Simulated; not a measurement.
# Preparing SiO2 (P4_2/mnm) as a host crystal

Aim: the runs on the perfect crystal SiO2 (P4_2/mnm) that a defect calculation needs first.

Calculated with an electronic-structure code; plane-wave PAW DFT, r2SCAN; relaxation of the host's cell and atoms; PAW set soft_1, in the first sound run; inputs show where later runs differ.

## Step 1: The structure

It takes space group P4_2/mnm (No. 136, tetragonal). Conventional cell: a = 4.180 Å, b = 4.180 Å, c = 2.670 Å, α = 90.00°, β = 90.00°, γ = 90.00°. Si has 6 O at 1.76 to 1.81 Å nearest. Nearest to O lie 3 Si at 1.76 to 1.81 Å. Farther neighbours and most contacts between anions are not listed.

## Step 2: Host cell relaxation

Lattice and positions are set free, within the symmetry that the program keeps.

cell/input.yaml reads:

```yaml
crystal:
  lattice:
    - [4.18, 0.0, 0.0]
    - [0.0, 4.18, 0.0]
    - [0.0, 0.0, 2.67]
  atoms:
    - { symbol: Si, position: [0.0, 0.0, 0.0] }
    - { symbol: Si, position: [0.5, 0.5, 0.5] }
    - { symbol: O, position: [0.306, 0.306, 0.0] }
    - { symbol: O, position: [0.694, 0.694, 0.0] }
    - { symbol: O, position: [0.194, 0.806, 0.5] }
    - { symbol: O, position: [0.806, 0.194, 0.5] }
basis:
  ecutwfc: 500
  xc_grid: 2
hamiltonian:
  xc: r2scan
  pseudopotentials: { kind: paw, paw: { folder: soft_1 } }
kpoints:
  mp_grid: { grid: [7, 7, 10] }
scf:
  occupations: { method: fixed }
  max_iter: 100
relax:
  f_tol: 0.005
  max_steps: 60
  cell: {}
output:
  forces: true
  stress: true
checkpoint:
  write: "../cell.run"
  compress: false
  write_wavefunctions: false
  write_every: 100000
```

Run with:

```
$ dft run input.yaml --threads 8 --pin off --max-ram 22609MiB --backend cpu --events-out ev --progress --plain --runs-dir out
```

Numbers of over 12 decimals in the logs are rounded to 6 here.

The program printed:

```text
[... repeated set-up lines and file paths are left out, and long positions are rounded to six places ...]
Engine: dft, aarch64-unknown-linux-gnu
Pseudopotentials: kind: paw
Pseudopotential: Si, paw, valence charge 4, recommended cutoff 500 eV (meta_gga), soft_1/Si.paw
Pseudopotential: O, paw, valence charge 6, recommended cutoff 500 eV (meta_gga), soft_1/O.paw
Functional definition: r2SCAN
  parameter k0 = 0.174
  parameter k1 = 0.065
  parameter a1 = 4.9479
  exchange = r2scan_x(k0 = k0, k1 = k1, a1 = a1)
  correlation = r2scan_c
Crystal: 6 atoms, lattice volume = 46.651 Å³
Basis set: ecut = 500 eV, 1177 PW (Γ), exchange–correlation on 64×64×40 points (8 copies of the dense FFT grid, shifted against one another)
Bands: 22, of which v1, the nominal top of the filled ones, is band 16 counted from 1 (15 counted from 0)
Symmetry: 16 space group operations
Space group: P42/mnm (ITA 136), of the structure as read, at distance tolerance 3.6e-5 Å
k-points: 60 of 490
Non-local potential: Si, projectors of the file, l = 0: 2, l = 1: 2, l = 2: 1
Non-local potential: O, projectors of the file, l = 0: 2, l = 1: 2, l = 2: 1
PAW form: soft (Blöchl's): semilocal exchange-correlation on the pseudo side does not see the compensation charge
PAW frozen core: Si, regenerated for the run's functional (the file was generated under x = pbe(κ = 0.804, μ = 0.219515), c = pbe(β = 0.066725))
PAW frozen core: O, regenerated for the run's functional (the file was generated under x = pbe(κ = 0.804, μ = 0.219515), c = pbe(β = 0.066725))
PAW one-centre angular grid: Si, 302 points (default); XC on 160 Gauss nodes
PAW one-centre angular grid: O, 302 points (default); XC on 160 Gauss nodes
Initial density: superposition of atomic densities (chi_scale 0.1, normalization cell, long waves kept (reshape's long-wave potential 0.00 eV rms))
Initial wavefunctions: pseudopotential atomic-orbital guess
Functional: x = r2scan, c = r2scan; τ floored in thin density (d = 2e-4 eV/Å³)
SCF iter   1: F=—  HF=-3560.436562 eV  |F-HF|=—  |Δ(HF+E_count)|=         —  Δρ=1.47e-1  dr2=8.35e0  dr2_τ=1.11e0  ethr=3.10e-3  ⟨swp⟩=4.8  Hψ=6008  notcnv=0  defer=234
preconditioner: auto → none  [insulator: Δε(μ)=7.244 eV  Ē_g=20.921 eV  n_scr=10 (ndim 8)  ℏωp=30.8 eV  f_vac=0.000  ε∞_Penn≈3.2]
SCF iter   2: F=—  HF=-3559.174669 eV  |F-HF|=—  |Δ(HF+E_count)|=    1.26e0  Δρ=5.89e-2  dr2=4.91e-1  dr2_τ=2.45e-1  ethr=3.10e-3  ⟨swp⟩=3.6  Hψ=3473  notcnv=0  defer=235
SCF iter   3: F=—  HF=-3559.293009 eV  |F-HF|=—  |Δ(HF+E_count)|=   1.18e-1  Δρ=2.48e-2  dr2=1.08e-1  dr2_τ=1.09e-2  ethr=1.53e-3  ⟨swp⟩=2.1  Hψ=2078  notcnv=0  defer=176
automatic band count: iteration 3 solves 21 bands in place of 22: the levels show a gap, and the empty bands left out lie too high to hold charge; the band table lists the bands solved (type scf.n_extra_bands for more)
SCF iter   4: F=—  HF=-3559.342258 eV  |F-HF|=—  |Δ(HF+E_count)|=   4.92e-2  Δρ=5.04e-3  dr2=3.54e-3  dr2_τ=6.31e-4  ethr=3.38e-4  ⟨swp⟩=3.5  Hψ=2418  notcnv=0  defer=179
SCF iter   5: F=—  HF=-3559.344066 eV  |F-HF|=—  |Δ(HF+E_count)|=   1.81e-3  Δρ=6.65e-4  dr2=6.13e-5  dr2_τ=1.30e-5  ethr=1.11e-5  ⟨swp⟩=3.0  Hψ=2189  notcnv=0  defer=180
SCF iter   6: F=—  HF=-3559.344094 eV  |F-HF|=—  |Δ(HF+E_count)|=   2.82e-5  Δρ=7.15e-5  dr2=9.40e-7  dr2_τ=1.00e-7  ethr=1.91e-7  ⟨swp⟩=2.0  Hψ=1954  notcnv=0  defer=148
SCF iter   7: F=-3559.344095 eV  HF=-3559.344095 eV  |F-HF|=6.39e-9  |Δ(HF+E_count)|=   6.79e-7  Δρ=6.38e-6  dr2=7.42e-9  dr2_τ=5.56e-10  ethr=3.13e-10  ⟨swp⟩=5.0  Hψ=5115  notcnv=0
SCF 1 converged in 7 iterations: F = -3559.344095 eV  dr2 = 7.42e-9
  greatest PAW one-centre occupation: 0.867 electrons in one spin orbital (limit 2), on the O atom at site 3 (counted from 0), in its partial waves of l = 0
relax step   1: F+E_penalty+E_count = -3559.34409454 eV  Δ(F+E_penalty+E_count) = +0.000e0 eV  max|allowed force component| = 2.446e-3 eV/Å  Δτ_max = 0.0000 Å  P = +0.433 GPa  Ω = 46.651 Å³  (7 SCF iters, dr2 threshold 1.00e-7 eV, accepted)
[... the SCF cycles and remarks between the steps are left out from here to the last step ...]
relax step   2: F+E_penalty+E_count = -3559.34419067 eV  Δ(F+E_penalty+E_count) = -9.612e-5 eV  max|allowed force component| = 9.233e-3 eV/Å  Δτ_max = 0.0002 Å  P = +0.223 GPa  Ω = 46.683 Å³  energy of the carried Pulay correction = -3.492e-5 eV  (3 SCF iters, dr2 threshold 6.00e-7 eV, accepted)
relax step   3: F+E_penalty+E_count = -3559.34421349 eV  Δ(F+E_penalty+E_count) = -2.282e-5 eV  max|allowed force component| = 7.854e-3 eV/Å  Δτ_max = 0.0004 Å  P = -0.022 GPa  Ω = 46.726 Å³  energy of the carried Pulay correction = -8.339e-5 eV  (4 SCF iters, dr2 threshold 2.60e-7 eV, accepted)
relax step   4: F+E_penalty+E_count = -3559.34422362 eV  Δ(F+E_penalty+E_count) = -1.013e-5 eV  max|allowed force component| = 5.760e-3 eV/Å  Δτ_max = 0.0006 Å  P = +0.076 GPa  Ω = 46.723 Å³  energy of the carried Pulay correction = -7.997e-5 eV  (4 SCF iters, dr2 threshold 1.68e-8 eV, accepted)
relax step   5: F+E_penalty+E_count = -3559.34422053 eV  Δ(F+E_penalty+E_count) = +3.089e-6 eV  max|allowed force component| = 4.010e-5 eV/Å  Δτ_max = 0.0002 Å  P = +0.001 GPa  Ω = 46.730 Å³  energy of the carried Pulay correction = -8.829e-5 eV  (4 SCF iters, dr2 threshold 1.53e-8 eV, accepted)
Initial wavefunctions: pseudopotential atomic-orbital guess (no wavefunctions were taken with the density)
iter 1 solved again at ethr=5.94e-8 eV; its pass at ethr=3.10e-3 eV (dr2=1.90e-5 eV) is discarded
SCF iter   1: F=—  HF=-3559.344292 eV  |F-HF|=—  |Δ(HF+E_count)|=         —  Δρ=8.26e-6  dr2=3.84e-9  dr2_τ=1.25e-8  ethr=5.94e-8  ⟨swp⟩=3.6  Hψ=10087  notcnv=0  defer=240
eigensolver tolerance schedule: the retry pair's looser diagonalisation over-reported the residual by 4951.50 of it (diagonalisation noise at 0.10 of the residual, at the tolerance the schedule requests for it); [...]
SCF iter   2: F=—  HF=-3559.344292 eV  |F-HF|=—  |Δ(HF+E_count)|=   3.84e-7  Δρ=4.11e-6  dr2=9.20e-10  dr2_τ=1.06e-9  ethr=1.20e-11  ⟨swp⟩=2.9  Hψ=2639  notcnv=0  defer=223
SCF iter   3: F=-3559.344292 eV  HF=-3559.344292 eV  |F-HF|=4.55e-12  |Δ(HF+E_count)|=   2.38e-9  Δρ=2.76e-7  dr2=1.95e-11  dr2_τ=4.39e-12  ethr=1.00e-12  ⟨swp⟩=3.9  Hψ=5447  notcnv=0
SCF 6 converged in 3 iterations: F = -3559.344292 eV  dr2 = 1.95e-11
relax step   6: F+E_penalty+E_count = -3559.34429154 eV  Δ(F+E_penalty+E_count) = -7.101e-5 eV  max|allowed force component| = 3.392e-5 eV/Å  Δτ_max = 0.0000 Å  P = -0.001 GPa  Ω = 46.730 Å³  stress off target by 1.65e-3 GPa  SCF on the basis re-selected at this cell (its energy is not comparable with the rows above)  (3 SCF iters)
basis re-selected at this cell: Δ(F+E_penalty+E_count) = -7.101e-5 eV, ΔP = -0.002 GPa vs the last step (what re-selecting the basis moved, of the pressure what is left beyond the Pulay correction that the steps carried, after the strain that the cell walked [...]
SCF converged after 3 iterations
Free energy (F): -3559.344292 eV
Harris-Foulkes:  -3559.344292 eV  (|F-HF|=4.55e-12)
Internal energy: -3559.344292 eV  (E = F + TS)
E sigma→0 (E₀):  -3559.344292 eV
Fermi energy:    10.076098 eV
--- Per-component energies (eV) ---
  E_band       = 41.264823
  E_kinetic    = 793.463467
  E_local      = -1210.023080  (includes V_loc(G=0)·N_el)
  E_nonlocal   = 245.348572
  E_hartree    = 446.295575
  E_xc         = -397.040249
  E_vxc        = -522.300842  (∫ρ·V_xc dr)
  E_paw        = -1699.930048  (= ΣΔE_a)
  E_vpaw       = -188.891672  (= ΣTr[D̂ρ^β])
  E_aug_tail   = 0.001266  (compensation charges beyond the density's cutoff)
  E_vtau       = 31.075884  (kinetic-family band-sum trace: ∫τ·v_τ [+ j·A + Jᵃ·Aᵃ] dr)
  E_ewald      = -1737.179165
  E_core_change = -0.280631  (= ΣΔE_core)
  E_smearing   = -0.000000  (= −TS)
  E_closure    = -0.000000  (closes the sum)
  Σ components = -3559.344292   (vs F -3559.344292, Δ=0.00e0)
--- Forces (eV/Å), atoms counted from 1 ---
  atom   1  Si    -0.00000000     0.00000000     0.00000000
  atom   2  Si     0.00000000     0.00000000     0.00000000
  atom   3  O      0.00003392     0.00003392     0.00000000
  atom   4  O     -0.00003392    -0.00003392     0.00000000
  atom   5  O     -0.00003392     0.00003392     0.00000000
  atom   6  O      0.00003392    -0.00003392     0.00000000
  max |Σ_I F_I| component: 0.00e0 eV/Å
--- Stress (GPa, compression-positive) ---
       -0.001652       0.000000       0.000000
        0.000000      -0.001652       0.000000
        0.000000       0.000000       0.000339
  P = ⅓ Tr σ = -0.0010 GPa (-0.010 kbar)
--- Relaxed structure (5 steps of the walk, 5 accepted, 1 SCFs on fresh bases) ---
  F+E_penalty+E_count = -3559.34429154 eV   max|allowed force component| = 3.392e-5 eV/Å   (the final SCF, on the basis selected at the relaxed cell)
  cell:  # Å, volume = 46.7305 Å³
    - [4.184795, 0, 0.0]
    - [0, 4.184795, 0.0]
    - [0.0, 0.0, 2.668405]
  atoms:
    - { symbol: Si, position: [0, 0, 0.0] }
    - { symbol: Si, position: [0.5, 0.5, 0.500000] }
    - { symbol: O, position: [0.306103, 0.306103, 0.0] }
    - { symbol: O, position: [0.693897, 0.693897, 0.0] }
    - { symbol: O, position: [0.193897, 0.806103, 0.500000] }
    - { symbol: O, position: [0.806103, 0.193897, 0.500000] }
```

It took 9.3 s on 8 threads of Arm Neoverse V2, shared host; peak memory 0.42 GiB; 33 s of CPU time.

Relaxation path:

```tsv
step	energy less that of the first step (eV)	largest force component (eV/Å)	pressure (GPa)	volume (Å³)
1	0.0000	0.0024	0.43	46.65
2	-0.0001	0.0092	0.22	46.68
3	-0.0001	0.0079	-0.02	46.73
4	-0.0001	0.0058	0.08	46.72
5	-0.0001	0.0000	0.00	46.73
6*	-0.0002	0.0000	0.00	46.73
```

Relaxation steps marked * repeat the geometry before them on a plane-wave basis chosen anew for their cell, so energy and pressure can jump there.

The run keeps the 16 symmetry operations that it works with, so distortions that break them were not tested.

```tsv
conventional cell, symmetrised	before	after	change
a (Å)	4.180	4.185	+0.1 %
b (Å)	4.180	4.185	+0.1 %
c (Å)	2.670	2.668	-0.1 %
volume (Å³/atom)	7.78	7.79	+0.2 %
```

The relaxed structure:

```xyz
6
Lattice="4.1848 0.0000 0.0000 0.0000 4.1848 0.0000 0.0000 0.0000 2.6684" Properties=species:S:1:pos:R:3 pbc="T T T"
Si    0.0000    0.0000    0.0000
Si    2.0924    2.0924    1.3342
O     1.2810    1.2810    0.0000
O     2.9038    2.9038    0.0000
O     0.8114    3.3734    1.3342
O     3.3734    0.8114    1.3342
```

This step gave:

```
pressure : -9.88e-4 GPa
```

The cell grew by 0.2 % in volume.

## Step 3: Dielectric tensors of the host

The response to a uniform electric field gives the electronic dielectric tensor.

This step: plane-wave PAW DFPT, PBEsol; dielectric tensors, Born charges and zone-centre modes of the host; PAW set soft_1.

eps/input.yaml reads:

```yaml
crystal:
  lattice:
    - [4.1847953566, 0.0, 0.0]
    - [0.0, 4.1847953566, 0.0]
    - [0.0, 0.0, 2.6684047496]
  atoms:
    - { symbol: Si, position: [0.0, 0.0, 0.0] }
    - { symbol: Si, position: [0.5, 0.5, 0.5] }
    - { symbol: O, position: [0.3061033493, 0.3061033493, 0.0] }
    - { symbol: O, position: [0.6938966507, 0.6938966507, 0.0] }
    - { symbol: O, position: [0.1938966507, 0.8061033493, 0.5] }
    - { symbol: O, position: [0.8061033493, 0.1938966507, 0.5] }
basis:
  ecutwfc: 420
hamiltonian:
  xc: pbesol
  pseudopotentials: { kind: paw, paw: { folder: soft_1 }, xc_functional: pbe }
kpoints:
  mp_grid: { grid: [6, 6, 9] }
scf:
  occupations: { method: fixed }
  max_iter: 100
phonons:
  method: dfpt
  dielectric: true
  rigid_motions: translations
```

The program printed:

```text
[...]
Crystal: 6 atoms, lattice volume = 46.730 Å³
Basis set: ecut = 420 eV, 913 PW (Γ), exchange–correlation on 60×60×36 points (8 copies of the dense FFT grid, shifted against one another)
Bands: 22, of which v1, the nominal top of the filled ones, is band 16 counted from 1 (15 counted from 0)
Symmetry: 16 space group operations
k-points: 164 of 324 (irreducible under 1 space group operation, time reversal used)
[...]
SCF iter   1: F=—  HF=-3494.742311 eV  |F-HF|=—  |Δ(HF+E_count)|=         —  Δρ=1.36e-1  dr2=6.94e0  ethr=3.10e-3  ⟨swp⟩=4.2  Hψ=16239  notcnv=0  defer=647
[...]
SCF iter   8: F=-3492.841032 eV  HF=-3492.841032 eV  |F-HF|=2.73e-12  |Δ(HF+E_count)|=  1.37e-10  Δρ=5.94e-7  dr2=7.91e-11  ethr=1.00e-12  ⟨swp⟩=12.7  Hψ=27905  notcnv=0
SCF 1 converged in 8 iterations: F = -3492.841032 eV  dr2 = 7.91e-11
[...]
NSCF: frozen V_eff on 4 k-points
DFPT response loops at Γ: preconditioner auto → none (the input reference at scf.mixing.eps_inf says where Resta's filter doesn't serve); β = 0.50; Broyden in place of MSR1
SCF converged after 8 iterations
Free energy (F): -3492.841032 eV
[...]
Internal energy: -3492.841032 eV  (E = F + TS)
E sigma→0 (E₀):  -3492.841032 eV
Fermi energy:    10.405642 eV
[...]
--- Band table (eV; the first three rows and the last of 164) ---
[...]
[... further k-points left out ...]
--- Phonons (Γ-DFPT): 4 representative perturbations + reference, on 164 of 324 k-points (Σ response iterations 12) ---
  k mesh reduced under 1 symmetry operation, with k and −k counted as one. Each operation leaves every solved perturbation unchanged. A smaller set is not considered because the run solves the response to a homogeneous field
  ASR residual: 1.821e-4 → 0.000e0 eV/Å²; symmetrization residual: 1.971e-6 eV/Å²
  ASR residual per site (eV/Å²): 1.82e-4 1.82e-4 1.20e-4 1.20e-4 1.20e-4 1.20e-4
  Γ frequencies (cm⁻¹): 0.00 0.00 0.00 212.38 378.69 451.78 451.78 568.47 568.47 579.65 579.72 579.72 657.76 746.80 753.47 819.59 819.59 935.95
  ε∞ (high-frequency dielectric tensor):
        3.412888     0.000000     0.000000
        0.000000     3.412888     0.000000
        0.000000     0.000000     3.584868
  ε⁰ (static dielectric tensor: ions relaxed, cell fixed):
       11.597081    -0.000000     0.000000
       -0.000000    11.597081    -0.000000
        0.000000    -0.000000     9.005819
  ε⁰ − ε∞ (ionic part):
        8.184193    -0.000000     0.000000
       -0.000000     8.184193    -0.000000
        0.000000    -0.000000     5.420951
  softest optical mode at Γ: 212.38 cm⁻¹; the repairs (sum rule, projections) moved no ω² at Γ by more than (1.94 cm⁻¹)²
  Born effective charges Z* (e; rows j = field, columns β = displacement):
    site 0:
         3.81984    0.37992    0.00000
         0.37992    3.81984    0.00000
         0.00000    0.00000    4.08133
    site 1:
         3.81984   -0.37992    0.00000
        -0.37992    3.81984    0.00000
         0.00000    0.00000    4.08133
    site 2:
        -1.90992   -0.59289    0.00000
        -0.59289   -1.90992    0.00000
         0.00000    0.00000   -2.04067
    site 3:
        -1.90992   -0.59289    0.00000
        -0.59289   -1.90992    0.00000
         0.00000    0.00000   -2.04067
    site 4:
        -1.90992    0.59289    0.00000
         0.59289   -1.90992    0.00000
         0.00000    0.00000   -2.04067
    site 5:
        -1.90992    0.59289    0.00000
         0.59289   -1.90992    0.00000
         0.00000    0.00000   -2.04067
  Z* charge neutrality: 9.167e-5 e pre-enforcement
  k-mesh period / interband length: 24.0 Å / 1.19 Å = 20.25 at k = (0.0000, 0.0000, 0.0000), direct gap 5.517 eV — 14 or more, which is no proof of convergence
  optical modes at Γ without the LO–TO term, one row a degenerate level:
      ω (cm⁻¹)  modes    IR ((D/Å)²/amu)
        212.38      1             0.0000
        378.69      1             0.0000
        451.78      2            59.5519
        568.47      2             9.1858
        579.65      1             0.0000
        579.72      2             0.0000
        657.76      1            51.3866
        746.80      1             0.0000
        753.47      1             0.0000
        819.59      2            25.8177
        935.95      1             0.0000
  optical modes at Γ + LO–TO along q̂ = [1.0000, 0.0000, 0.0000]:
      ω (cm⁻¹)  modes    IR ((D/Å)²/amu)
        212.38      1             0.0000
        378.69      1             0.0000
[...]
optical modes at Γ + LO–TO along q̂ = [0.0000, 1.0000, 0.0000]:
      ω (cm⁻¹)  modes    IR ((D/Å)²/amu)
[...]
1027.75      1            40.8594
  optical modes at Γ + LO–TO along q̂ = [0.0000, 0.0000, 1.0000]:
      ω (cm⁻¹)  modes    IR ((D/Å)²/amu)
        212.38      1             0.0000
        378.69      1             0.0000
        451.78      2            59.5519
        568.47      2             9.1858
        579.65      1             0.0000
        579.72      2             0.0000
        746.80      1             0.0000
        753.47      1             0.0000
        819.59      2            25.8177
        935.95      1             0.0000
       1042.54      1            51.3866
```

Run time: 26 s. Hardware: 8 threads; peak memory 0.89 GiB.

Electronic dielectric tensor:

```
3.41 0.00 0.00
0.00 3.41 0.00
0.00 0.00 3.58
```

Static dielectric tensor:

```
11.60  0.00  0.00
 0.00 11.60  0.00
 0.00  0.00  9.01
```

The principal values of the electronic dielectric tensor are 3.41, 3.41 and 3.58. The principal values of the static dielectric tensor are 9.01, 11.60 and 11.60.

## Step 4: Primitive cell on a dense mesh

A dense mesh gives the host's converged energy, against which the supercell's sampling is tested.

This step: plane-wave PAW DFT, r2SCAN; single point of the host's primitive cell on a dense mesh; PAW set soft_1.

dense/input.yaml reads:

```yaml
crystal:
  lattice:
    - [4.1847953566, 0.0, 0.0]
    - [0.0, 4.1847953566, 0.0]
    - [0.0, 0.0, 2.6684047496]
  atoms:
    - { symbol: Si, position: [0.0, 0.0, 0.0] }
    - { symbol: Si, position: [0.5, 0.5, 0.5] }
    - { symbol: O, position: [0.3061033493, 0.3061033493, 0.0] }
    - { symbol: O, position: [0.6938966507, 0.6938966507, 0.0] }
    - { symbol: O, position: [0.1938966507, 0.8061033493, 0.5] }
    - { symbol: O, position: [0.8061033493, 0.1938966507, 0.5] }
basis:
  ecutwfc: 500
  xc_grid: 2
hamiltonian:
  xc: r2scan
  pseudopotentials: { kind: paw, paw: { folder: soft_1 } }
kpoints:
  mp_grid: { grid: [7, 7, 10] }
scf:
  occupations: { method: fermi_dirac, width: 0.01 }
  max_iter: 80
```

The program printed:

```text
[...]
Crystal: 6 atoms, lattice volume = 46.730 Å³
Basis set: ecut = 500 eV, 1177 PW (Γ), exchange–correlation on 64×64×40 points (8 copies of the dense FFT grid, shifted against one another)
Bands: 22, of which v1, the nominal top of the filled ones, is band 16 counted from 1 (15 counted from 0)
Symmetry: 16 space group operations
[...]
k-points: 60 of 490
[...]
SCF iter   1: F=—  HF=-3560.435802 eV  |F-HF|=—  |Δ(HF+E_count)|=         —  Δρ=1.47e-1  dr2=8.34e0  dr2_τ=1.11e0  ethr=3.10e-3  ⟨swp⟩=6.1  Hψ=7306  notcnv=0
[...]
SCF iter   7: F=-3559.344292 eV  HF=-3559.344292 eV  |F-HF|=6.36e-9  |Δ(HF+E_count)|=   6.82e-7  Δρ=6.31e-6  dr2=7.26e-9  dr2_τ=5.58e-10  ethr=3.13e-10  ⟨swp⟩=3.0  Hψ=3359  notcnv=0
SCF 1 converged in 7 iterations: F = -3559.344292 eV  dr2 = 7.26e-9
[...]
SCF converged after 7 iterations
Free energy (F): -3559.344292 eV
[...]
Internal energy: -3559.344292 eV  (E = F + TS)
E sigma→0 (E₀):  -3559.344292 eV
Fermi energy:    13.340162 eV
[...]
```

Wall time 1.5 s (8 threads); peak memory 0.39 GiB.

[end of part 1 of 3]

[Logs are printed without paths, hosts, clocks, repeated set-up lines and the standing remarks that a program may print on its own settings, such as how far it seeks lower states.]

[Hosts, paths, dates, database ids (printed as entryN), source tags and the programs' standing remarks are cut or masked in the printed files.]

[Runs of the host that timed out are not shown.]

[For some hosts the program warned that the k-mesh of the response run may be too coarse for force constants and the static dielectric constant; such warnings are not always shown.]
